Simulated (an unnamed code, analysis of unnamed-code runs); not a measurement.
# Vacancy formation of the monovacancy in Cu (PBE)

Subject: monovacancy in Cu. Wanted: its vacancy formation, in one set-up (PBE, 32-site cell, PBE lattice, 420 eV, k: 4x4x4 Gamma-centred). The model is a cell of 32 host atoms with 1 Cu taken out. The formation energy is the energy of the cell with the vacancy less that of the same number of atoms in the perfect cell. A small cell is quick and shows the size of the effect, at the price of close images.

Measured beforehand: Vacancy formation energy: 1.28 eV (quoted in “Nonuniversal structure of point defects in face-centered cubic metals”, 2021, Pui-Wai Ma and S. L. Dudarev, quoting earlier work (1991)). Vacancy formation energy: 1.19 eV (quoted in “Vacancy-formation energies for fcc and bcc transition metals”, 1995, T. Korhonen, M. J. Puska, R. M. Nieminen, quoting earlier work (1992)).

Program: the unnamed code. Level of theory: plane-wave PAW DFT, PBE; relaxation of all atoms of a defect supercell. Results are calculated unless marked as measured.

## 1. Starting point

The cell holds 31 atoms: 31 Cu. Cell: a = 7.262 Å, b = 7.262 Å, c = 7.262 Å, α = 90.0°, β = 90.0°, γ = 90.0°. It derives from Cu (space group Fm-3m). Nearest the centre at fractional (0.500, 0.500, 0.500): Cu16 at 2.57 Å, Cu15 at 2.57 Å, Cu30 at 2.57 Å, Cu29 at 2.57 Å, Cu31 at 2.57 Å, Cu27 at 2.57 Å, Cu22 at 2.57 Å, Cu24 at 2.57 Å.

The host's primitive cell comes from a first run (plane-wave PAW DFT, PBE; relaxation of the host's cell and atoms): vectors of 2.567, 2.567 and 2.567 Å. That is 11.97 Å³ an atom, 1.3 % over the diffraction cell's volume. The supercell is built on it.

## 2. Relaxation, charge 0

Every later number rests on the structure around the defect, so the atoms are relaxed at the host's lattice first.

Contents of relax/input.yaml:

```yaml
relax:
  f_tol: 0.02
  max_steps: 80
  escape_saddle: false
crystal:
  lattice:
    - [7.26165903, 0.0, 0.0]
    - [0.0, 7.26165903, 0.0]
    - [0.0, 0.0, 7.26165903]
  atoms:
    - { symbol: Cu, position: [0.0, 0.0, 0.0] }
    - { symbol: Cu, position: [0.0, 0.25, 0.25] }
    - { symbol: Cu, position: [0.25, 0.0, 0.25] }
    - { symbol: Cu, position: [0.25, 0.25, 0.0] }
    - { symbol: Cu, position: [0.0, 0.0, 0.5] }
    - { symbol: Cu, position: [0.0, 0.25, 0.75] }
    - { symbol: Cu, position: [0.25, 0.0, 0.75] }
    - { symbol: Cu, position: [0.25, 0.25, 0.5] }
    - { symbol: Cu, position: [0.0, 0.5, 0.0] }
    - { symbol: Cu, position: [0.0, 0.75, 0.25] }
    - { symbol: Cu, position: [0.25, 0.5, 0.25] }
    - { symbol: Cu, position: [0.25, 0.75, 0.0] }
    - { symbol: Cu, position: [0.0, 0.5, 0.5] }
    - { symbol: Cu, position: [0.0, 0.75, 0.75] }
    - { symbol: Cu, position: [0.25, 0.5, 0.75] }
    - { symbol: Cu, position: [0.25, 0.75, 0.5] }
    - { symbol: Cu, position: [0.5, 0.0, 0.0] }
    - { symbol: Cu, position: [0.5, 0.25, 0.25] }
    - { symbol: Cu, position: [0.75, 0.0, 0.25] }
    - { symbol: Cu, position: [0.75, 0.25, 0.0] }
    - { symbol: Cu, position: [0.5, 0.0, 0.5] }
    - { symbol: Cu, position: [0.5, 0.25, 0.75] }
    - { symbol: Cu, position: [0.75, 0.0, 0.75] }
    - { symbol: Cu, position: [0.75, 0.25, 0.5] }
    - { symbol: Cu, position: [0.5, 0.5, 0.0] }
    - { symbol: Cu, position: [0.5, 0.75, 0.25] }
    - { symbol: Cu, position: [0.75, 0.5, 0.25] }
    - { symbol: Cu, position: [0.75, 0.75, 0.0] }
    - { symbol: Cu, position: [0.5, 0.75, 0.75] }
    - { symbol: Cu, position: [0.75, 0.5, 0.75] }
    - { symbol: Cu, position: [0.75, 0.75, 0.5] }
basis:
  ecutwfc: 420
  xc_grid: 2
hamiltonian:
  xc: pbe
kpoints:
  mp_grid: { grid: [4, 4, 4] }
scf:
  occupations: { method: methfessel_paxton, width: 0.1 }
  max_iter: 120
output:
  forces: true
checkpoint:
  write: "../relax.run"
  compress: false
  write_wavefunctions: true
  write_every: 100000
```

On the command line:

```sh
dft run input.yaml --threads 2 --pin off --max-ram 3768MiB --backend cpu --events-out ev --progress --plain --runs-dir out
```

Numbers of over 12 decimals in the logs are rounded to 6 here.

The log of the run:

```text
[... repeated set-up lines and file paths are left out, and long positions are rounded to six places ...]
Engine: dft, x86_64-unknown-linux-gnu
Pseudopotentials: kind: paw
Pseudopotential: Cu, paw, valence charge 19, recommended cutoff 420 eV (normal), Cu.paw
Functional definition: PBE
  parameter kappa = 0.804
  parameter beta = 0.066725
  exchange = pbe_x(kappa = kappa, mu = beta*pi^2/3)
  correlation = pbe_c(beta = beta)
Crystal: 31 atoms, lattice volume = 382.920 Å³
Basis set: ecut = 420 eV, 7497 PW (Γ), exchange–correlation on 100×100×100 points (8 copies of the dense FFT grid, shifted against one another)
Bands: 354, of which v1, the nominal top of the filled ones, is band 295 counted from 1 (294 counted from 0)
Symmetry: 48 space group operations
Space group: Pm-3m (ITA 221), of the structure as read, at distance tolerance 7.3e-5 Å
k-points: 10 of 64
Non-local potential: Cu, projectors of the file, l = 0: 3, l = 1: 2, l = 2: 3, l = 3: 1
PAW form: soft (Blöchl's): semilocal exchange-correlation on the pseudo side does not see the compensation charge
PAW one-centre angular grid: Cu, 590 points (default); XC on 64 Gauss nodes
Initial density: superposition of atomic densities (neutral atoms: chi_scale 0, normalization atom), corrected by the library's trained network
Initial wavefunctions: pseudopotential atomic-orbital guess
Functional: x = pbe(κ = 0.804, μ = 0.219515), c = pbe(β = 0.066725)
SCF iter   1: F=—  HF=-205379.233488 eV  |F-HF|=—  |Δ(HF+E_count)|=         —  Δρ=2.51e-3  dr2=1.97e-2  ethr=1.77e-3  ⟨swp⟩=4.9  Hψ=11352  notcnv=0  defer=150
preconditioner: auto → LDOS  [metal: Δε(μ)=0.030 eV  Ē_g=9.857 eV  σ=0.100 eV  W_gap=0.25  n_scr=170 (ndim 8)  ℏωp=35.0 eV  f_vac=0.016  D(μ)=11.63/eV (n_scr^D=80)  β→1.0]
SCF iter   2: F=—  HF=-205379.241111 eV  |F-HF|=—  |Δ(HF+E_count)|=   7.62e-3  S|Δr|=    0.00e0  Δρ=4.21e-3  dr2=4.03e-2  ethr=3.34e-6  ⟨swp⟩=2.2  Hψ=7046  notcnv=0  defer=220
SCF iter   3: F=—  HF=-205379.235804 eV  |F-HF|=—  |Δ(HF+E_count)|=   5.31e-3  S|Δr|=    0.00e0  Δρ=2.17e-3  dr2=1.14e-2  ethr=3.34e-6  ⟨swp⟩=2.0  Hψ=5881  notcnv=0  defer=220
SCF iter   4: F=—  HF=-205379.233884 eV  |F-HF|=—  |Δ(HF+E_count)|=   1.92e-3  S|Δr|=    0.00e0  Δρ=6.90e-4  dr2=1.16e-3  ethr=1.94e-6  ⟨swp⟩=2.0  Hψ=4483  notcnv=0  defer=220
SCF iter   5: F=—  HF=-205379.232468 eV  |F-HF|=—  |Δ(HF+E_count)|=   1.42e-3  S|Δr|=    0.00e0  Δρ=1.79e-4  dr2=8.92e-5  ethr=1.97e-7  ⟨swp⟩=2.1  Hψ=4789  notcnv=0  defer=220
SCF iter   6: F=-205379.232454 eV  HF=-205379.232456 eV  |F-HF|=2.24e-6  |Δ(HF+E_count)|=   1.18e-5  S|Δr|=    0.00e0  Δρ=3.35e-5  dr2=3.30e-6  ethr=1.70e-9  ⟨swp⟩=3.1  Hψ=13113  notcnv=0
SCF 1 converged in 6 iterations: F = -205379.232454 eV  dr2 = 3.30e-6
  greatest PAW one-centre occupation: 1.000 electrons in one spin orbital (limit 2), on the Cu atom at site 30 (counted from 0), in its partial waves of l = 0
relax step   1: F+E_penalty+E_count = -205379.23245404 eV  Δ(F+E_penalty+E_count) = +0.000e0 eV  max|allowed force component| = 1.125e-1 eV/Å  Δτ_max = 0.0000 Å  (6 SCF iters, dr2 threshold 1.00e-5 eV, accepted)
[... the SCF cycles and remarks between the steps are left out from here to the last step ...]
relax step   2: F+E_penalty+E_count = -205379.24832586 eV  Δ(F+E_penalty+E_count) = -1.587e-2 eV  max|allowed force component| = 7.366e-2 eV/Å  Δτ_max = 0.0091 Å  (6 SCF iters, dr2 threshold 7.91e-7 eV, accepted)
SCF iter   1: F=—  HF=-205379.265154 eV  |F-HF|=—  |Δ(HF+E_count)|=         —  Δρ=2.34e-3  dr2=8.52e-3  ethr=1.48e-5  ⟨swp⟩=5.6  Hψ=8592  notcnv=0  defer=466
SCF iter   2: F=—  HF=-205379.261268 eV  |F-HF|=—  |Δ(HF+E_count)|=   3.89e-3  S|Δr|=    0.00e0  Δρ=7.34e-4  dr2=2.16e-3  ethr=1.45e-6  ⟨swp⟩=2.0  Hψ=6239  notcnv=0  defer=467
SCF iter   3: F=—  HF=-205379.261080 eV  |F-HF|=—  |Δ(HF+E_count)|=   1.88e-4  S|Δr|=    0.00e0  Δρ=7.58e-4  dr2=1.60e-3  ethr=3.67e-7  ⟨swp⟩=2.0  Hψ=5858  notcnv=0  defer=467
SCF iter   4: F=—  HF=-205379.260836 eV  |F-HF|=—  |Δ(HF+E_count)|=   2.44e-4  S|Δr|=    0.00e0  Δρ=2.09e-4  dr2=1.43e-4  ethr=2.72e-7  ⟨swp⟩=2.0  Hψ=5829  notcnv=0  defer=467
SCF iter   5: F=—  HF=-205379.260767 eV  |F-HF|=—  |Δ(HF+E_count)|=   6.95e-5  S|Δr|=    0.00e0  Δρ=4.13e-5  dr2=5.87e-6  ethr=2.42e-8  ⟨swp⟩=2.0  Hψ=4688  notcnv=0  defer=467
SCF iter   6: F=—  HF=-205379.259477 eV  |F-HF|=—  |Δ(HF+E_count)|=   1.29e-3  S|Δr|=    0.00e0  Δρ=3.32e-5  dr2=2.60e-6  ethr=9.97e-10  ⟨swp⟩=2.0  Hψ=5385  notcnv=0  defer=467
SCF iter   7: F=—  HF=-205379.259477 eV  |F-HF|=—  |Δ(HF+E_count)|=   3.17e-7  S|Δr|=    0.00e0  Δρ=7.37e-6  dr2=1.47e-7  ethr=4.42e-10  ⟨swp⟩=2.0  Hψ=5980  notcnv=0  defer=467
SCF iter   8: F=-205379.259477 eV  HF=-205379.259477 eV  |F-HF|=7.59e-8  |Δ(HF+E_count)|=   6.49e-8  S|Δr|=    0.00e0  Δρ=5.12e-6  dr2=8.12e-8  ethr=1.70e-11  ⟨swp⟩=4.3  Hψ=10921  notcnv=0
SCF 3 converged in 8 iterations: F = -205379.259477 eV  dr2 = 8.12e-8
relax step   3: F+E_penalty+E_count = -205379.25947711 eV  Δ(F+E_penalty+E_count) = -1.115e-2 eV  max|allowed force component| = 1.206e-3 eV/Å  Δτ_max = 0.0169 Å  (8 SCF iters, accepted)
NSCF: frozen V_eff on 10 k-points
the band table was solved once a step of the walk had ended and its energy, with any forces and stress, was formed, with the checks that follow a solve (11242 applications of the Hamiltonian). They found nothing against the state; [...]
SCF converged after 8 iterations
Stability not checked: this state was not tested for a lower state beside it, because cold or Methfessel-Paxton smearing, or corrected tetrahedra, fill the levels in a way that the test cannot read (fill_not_monotonic; see scf.lower_state_search)
Free energy (F): -205379.259477 eV
Harris-Foulkes:  -205379.259477 eV  (|F-HF|=7.59e-8)
Internal energy: -205379.259152 eV  (E = F + TS)
E sigma→0 (E₀):  -205379.259396 eV
Entropy (-TS):   -0.000325 eV (-0.010 meV/atom)
Fermi energy:    15.797867 eV
Step filling:    the computed levels leave a gap of 0.0379 eV = 0.4 smearing widths at the electron count; against every level under it full and every level over it empty, smearing changes F+E_penalty+E_count by +0.750 meV and its σ→0 estimate by +0.832 meV
--- Per-component energies (eV) ---
  E_band       = -11646.206060
  E_kinetic    = 9289.798307
  E_local      = -130077.123355  (includes V_loc(G=0)·N_el)
  E_nonlocal   = 12095.099739
  E_hartree    = 57323.329960
  E_xc         = -2769.046664
  E_vxc        = -3572.827341  (∫ρ·V_xc dr)
  E_paw        = -51560.295503  (= ΣΔE_a)
  E_vpaw       = -14027.838904  (= ΣTr[D̂ρ^β])
  E_aug_tail   = 0.007679  (compensation charges beyond the density's cutoff)
  E_ewald      = -99681.029315
  E_smearing   = -0.000325  (= −TS)
  E_closure    = 0.000000  (closes the sum)
  Σ components = -205379.259477   (vs F -205379.259477, Δ=0.00e0)
--- Forces (eV/Å), atoms counted from 1 ---
  atom   1  Cu    -0.00000000    -0.00000000     0.00000000
  atom   2  Cu    -0.00000000     0.00063716     0.00063716
  atom   3  Cu     0.00063716     0.00000000     0.00063716
  atom   4  Cu     0.00063716     0.00063716    -0.00000000
  atom   5  Cu    -0.00000000     0.00000000    -0.00000000
  atom   6  Cu    -0.00000000     0.00063716    -0.00063716
  atom   7  Cu     0.00063716     0.00000000    -0.00063716
  atom   8  Cu    -0.00120605    -0.00120605     0.00000000
  atom   9  Cu     0.00000000     0.00000000     0.00000000
  atom  10  Cu     0.00000000    -0.00063716     0.00063716
  atom  11  Cu    -0.00120605    -0.00000000    -0.00120605
  atom  12  Cu     0.00063716    -0.00063716     0.00000000
  atom  13  Cu     0.00000000    -0.00000000     0.00000000
  atom  14  Cu     0.00000000    -0.00063716    -0.00063716
  atom  15  Cu    -0.00120605    -0.00000000     0.00120605
  atom  16  Cu    -0.00120605     0.00120605     0.00000000
  atom  17  Cu    -0.00000000     0.00000000     0.00000000
  atom  18  Cu     0.00000000    -0.00120605    -0.00120605
  atom  19  Cu    -0.00063716    -0.00000000     0.00063716
  atom  20  Cu    -0.00063716     0.00063716     0.00000000
  atom  21  Cu    -0.00000000    -0.00000000     0.00000000
  atom  22  Cu     0.00000000    -0.00120605     0.00120605
  atom  23  Cu    -0.00063716    -0.00000000    -0.00063716
  atom  24  Cu     0.00120605    -0.00120605     0.00000000
  atom  25  Cu     0.00000000     0.00000000    -0.00000000
  atom  26  Cu    -0.00000000     0.00120605    -0.00120605
  atom  27  Cu     0.00120605     0.00000000    -0.00120605
  atom  28  Cu    -0.00063716    -0.00063716    -0.00000000
  atom  29  Cu    -0.00000000     0.00120605     0.00120605
  atom  30  Cu     0.00120605     0.00000000     0.00120605
  atom  31  Cu     0.00120605     0.00120605     0.00000000
  max |Σ_I F_I| component: 8.89e-18 eV/Å
--- Band table (eV; the first three rows and the last of 10) ---
  k-point 0: bands = ["-96.7286", "-96.7283", "-96.7283", "-96.7115", [... 346 left out ...] "26.6425", "26.6466", "26.6466", "26.7250"]
  k-point 1: bands = ["-96.7285", "-96.7283", "-96.7283", "-96.7115", [... 346 left out ...] "27.2994", "27.2994", "27.9108", "27.9108"]
  [... further k-points left out ...]
--- Relaxed structure (3 steps of the walk, 3 accepted, 0 SCFs on fresh bases) ---
  F+E_penalty+E_count = -205379.25947711 eV   max|allowed force component| = 1.206e-3 eV/Å
  atoms:
    - { symbol: Cu, position: [0, 0, 0] }
    - { symbol: Cu, position: [0, 0.250849, 0.250849] }
    - { symbol: Cu, position: [0.250849, 0, 0.250849] }
    - { symbol: Cu, position: [0.250849, 0.250849, 0] }
    - { symbol: Cu, position: [0, 0, 0.5] }
    - { symbol: Cu, position: [0, 0.250849, 0.749151] }
    - { symbol: Cu, position: [0.250849, 0, 0.749151] }
    - { symbol: Cu, position: [0.252528, 0.252528, 0.5] }
    - { symbol: Cu, position: [0, 0.5, 0] }
    - { symbol: Cu, position: [0, 0.749151, 0.250849] }
    - { symbol: Cu, position: [0.252528, 0.5, 0.252528] }
    - { symbol: Cu, position: [0.250849, 0.749151, 0] }
    - { symbol: Cu, position: [0, 0.5, 0.5] }
    - { symbol: Cu, position: [0, 0.749151, 0.749151] }
    - { symbol: Cu, position: [0.252528, 0.5, 0.747472] }
    - { symbol: Cu, position: [0.252528, 0.747472, 0.5] }
    - { symbol: Cu, position: [0.5, 0, 0] }
    - { symbol: Cu, position: [0.5, 0.252528, 0.252528] }
    - { symbol: Cu, position: [0.749151, 0, 0.250849] }
    - { symbol: Cu, position: [0.749151, 0.250849, 0] }
    - { symbol: Cu, position: [0.5, 0, 0.5] }
    - { symbol: Cu, position: [0.5, 0.252528, 0.747472] }
    - { symbol: Cu, position: [0.749151, 0, 0.749151] }
    - { symbol: Cu, position: [0.747472, 0.252528, 0.5] }
    - { symbol: Cu, position: [0.5, 0.5, 0] }
    - { symbol: Cu, position: [0.5, 0.747472, 0.252528] }
    - { symbol: Cu, position: [0.747472, 0.5, 0.252528] }
    - { symbol: Cu, position: [0.749151, 0.749151, 0] }
    - { symbol: Cu, position: [0.5, 0.747472, 0.747472] }
    - { symbol: Cu, position: [0.747472, 0.5, 0.747472] }
    - { symbol: Cu, position: [0.747472, 0.747472, 0.5] }
```

Wall time 1.8 min (2 threads of AMD EPYC 7R43, shared host); peak memory 2.3 GiB; 3.6 min of CPU time.

The steps of the relaxation:

```tsv
step	energy less that of the first step (eV)	largest force component (eV/Å)
1	0.0000	0.1125
2	-0.0159	0.0737
3	-0.0270	0.0012
```

The run keeps the 48 symmetry operations that it works with, so distortions that break them were not tested.

The atoms that moved most (Å):

```tsv
atom	dx	dy	dz	length
Cu8	0.018	0.018	0.000	0.026
Cu15	0.018	0.000	-0.018	0.026
Cu16	0.018	-0.018	0.000	0.026
Cu11	0.018	0.000	0.018	0.026
Cu31	-0.018	-0.018	0.000	0.026
Cu24	-0.018	0.018	0.000	0.026
Cu22	0.000	0.018	-0.018	0.026
Cu18	0.000	0.018	0.018	0.026
```

The relaxed structure:

```xyz
31
Lattice="7.2617 0.0000 0.0000 0.0000 7.2617 0.0000 0.0000 0.0000 7.2617" Properties=species:S:1:pos:R:3 pbc="T T T"
Cu    0.0000    0.0000    0.0000
Cu    0.0000    1.8216    1.8216
Cu    1.8216    0.0000    1.8216
Cu    1.8216    1.8216    0.0000
Cu    0.0000    0.0000    3.6308
Cu    0.0000    1.8216    5.4401
Cu    1.8216    0.0000    5.4401
Cu    1.8338    1.8338    3.6308
Cu    0.0000    3.6308    0.0000
Cu    0.0000    5.4401    1.8216
Cu    1.8338    3.6308    1.8338
Cu    1.8216    5.4401    0.0000
Cu    0.0000    3.6308    3.6308
Cu    0.0000    5.4401    5.4401
Cu    1.8338    3.6308    5.4279
Cu    1.8338    5.4279    3.6308
Cu    3.6308    0.0000    0.0000
Cu    3.6308    1.8338    1.8338
Cu    5.4401    0.0000    1.8216
Cu    5.4401    1.8216    0.0000
Cu    3.6308    0.0000    3.6308
Cu    3.6308    1.8338    5.4279
Cu    5.4401    0.0000    5.4401
Cu    5.4279    1.8338    3.6308
Cu    3.6308    3.6308    0.0000
Cu    3.6308    5.4279    1.8338
Cu    5.4279    3.6308    1.8338
Cu    5.4401    5.4401    0.0000
Cu    3.6308    5.4279    5.4279
Cu    5.4279    3.6308    5.4279
Cu    5.4279    5.4279    3.6308
```

Neighbours of the ideal centre at the end:

```tsv
atom	distance (Å)
Cu8	2.541
Cu15	2.541
Cu16	2.541
Cu11	2.541
Cu31	2.541
Cu24	2.541
Cu22	2.541
Cu18	2.541
Cu26	2.541
Cu27	2.541
Cu30	2.541
Cu29	2.541
```

This step gave:

| Item | Value |
| --- | --- |
| free energy | -205379.2595 eV |

The relaxation ends 0.9 meV an atom lower, with a largest force component of 0.0012 eV/Å.

## 3. Defect-free supercell

The perfect cell is run with the same cutoff and k-points as the defect cell, so that sampling errors largely cancel in the difference.

This step: plane-wave PAW DFT, PBE; single point of the defect-free supercell.

System of this step: It takes space group Fm-3m (No. 225, cubic). The conventional cell has a = 3.631 Å, b = 3.631 Å, c = 3.631 Å, α = 90.00°, β = 90.00°, γ = 90.00°. Cu has 12 Cu at 2.57 Å nearest.

Contents of host/input.yaml:

```yaml
crystal:
  lattice:
    - [7.2616590263, 0.0, 0.0]
    - [0.0, 7.2616590263, 0.0]
    - [0.0, 0.0, 7.2616590263]
  atoms:
    - { symbol: Cu, position: [0.0, 0.0, 0.0] }
    - { symbol: Cu, position: [0.0, 0.25, 0.25] }
    - { symbol: Cu, position: [0.25, 0.0, 0.25] }
    - { symbol: Cu, position: [0.25, 0.25, 0.0] }
    - { symbol: Cu, position: [0.0, 0.0, 0.5] }
    - { symbol: Cu, position: [0.0, 0.25, 0.75] }
    - { symbol: Cu, position: [0.25, 0.0, 0.75] }
    - { symbol: Cu, position: [0.25, 0.25, 0.5] }
[... 18 atom lines left out ...]
    - { symbol: Cu, position: [0.75, 0.5, 0.25] }
    - { symbol: Cu, position: [0.75, 0.75, 0.0] }
    - { symbol: Cu, position: [0.5, 0.5, 0.5] }
    - { symbol: Cu, position: [0.5, 0.75, 0.75] }
    - { symbol: Cu, position: [0.75, 0.5, 0.75] }
    - { symbol: Cu, position: [0.75, 0.75, 0.5] }
basis:
  ecutwfc: 420
  xc_grid: 2
hamiltonian:
  xc: pbe
kpoints:
  mp_grid: { grid: [4, 4, 4] }
scf:
  occupations: { method: methfessel_paxton, width: 0.1 }
  max_iter: 120
output:
  forces: true
```

The log of the run:

```text
[...]
Crystal: 32 atoms, lattice volume = 382.920 Å³
Basis set: ecut = 420 eV, 7497 PW (Γ), exchange–correlation on 100×100×100 points (8 copies of the dense FFT grid, shifted against one another)
Bands: 336, of which v1, the nominal top of the filled ones, is band 304 counted from 1 (303 counted from 0)
Symmetry: 1536 space group operations
[...]
k-points: 10 of 64
[...]
SCF iter   1: F=—  HF=-212005.530877 eV  |F-HF|=—  |Δ(HF+E_count)|=         —  Δρ=1.99e-3  dr2=9.06e-3  ethr=1.77e-3  ⟨swp⟩=4.1  Hψ=9478  notcnv=0  defer=38
[...]
SCF iter   7: F=-212005.532068 eV  HF=-212005.532068 eV  |F-HF|=4.10e-8  |Δ(HF+E_count)|=   6.40e-8  S|Δr|=    0.00e0  Δρ=1.19e-6  dr2=2.32e-9  ethr=1.26e-12  ⟨swp⟩=3.0  Hψ=9134  notcnv=0
SCF 1 converged in 7 iterations: F = -212005.532068 eV  dr2 = 2.32e-9
[...]
SCF converged after 7 iterations
[...]
Free energy (F): -212005.532068 eV
[...]
Internal energy: -212005.525791 eV  (E = F + TS)
E sigma→0 (E₀):  -212005.530498 eV
Entropy (-TS):   -0.006277 eV (-0.196 meV/atom)
Fermi energy:    16.449430 eV
[...]
```

Wall time 31 s (2 threads); peak memory 2 GiB; 62 s of CPU time.

This step gave:

```
free energy      : -212005.5321 eV
smearing term TS : 0.006277 eV
```

## 4. Summary of results

| Item | Value |
| --- | --- |
| energy gained by relaxing the atoms | 0.03 eV |
| vacancy formation energy at fixed volume, 0 K | 1.10 eV |
| time of the whole chain | 2.4 min on 2 threads |

In words: Vacancy formation energy: computed 1.10 eV, measured 1.28 eV and 1.19 eV; 0.09 eV below the nearest measurement. The calculation is for 0 K; measured enthalpies come from near the melting point and hold vibrational and anharmonic parts. Semilocal functionals misjudge the energy of a vacancy's internal surface; LDA and PBEsol usually give larger values than PBE. Limits: the periodic copies of the defect are only 7.3 Å apart.

[Logs are printed without paths, hosts, clocks, repeated set-up lines and the standing remarks that a program may print on its own settings, such as how far it seeks lower states.]

[Hosts, paths, dates, database ids (printed as entryN), source tags and the programs' standing remarks are cut or masked in the printed files.]

[For some hosts the program warned that the k-mesh of the response run may be too coarse for force constants and the static dielectric constant; such warnings are not shown here.]
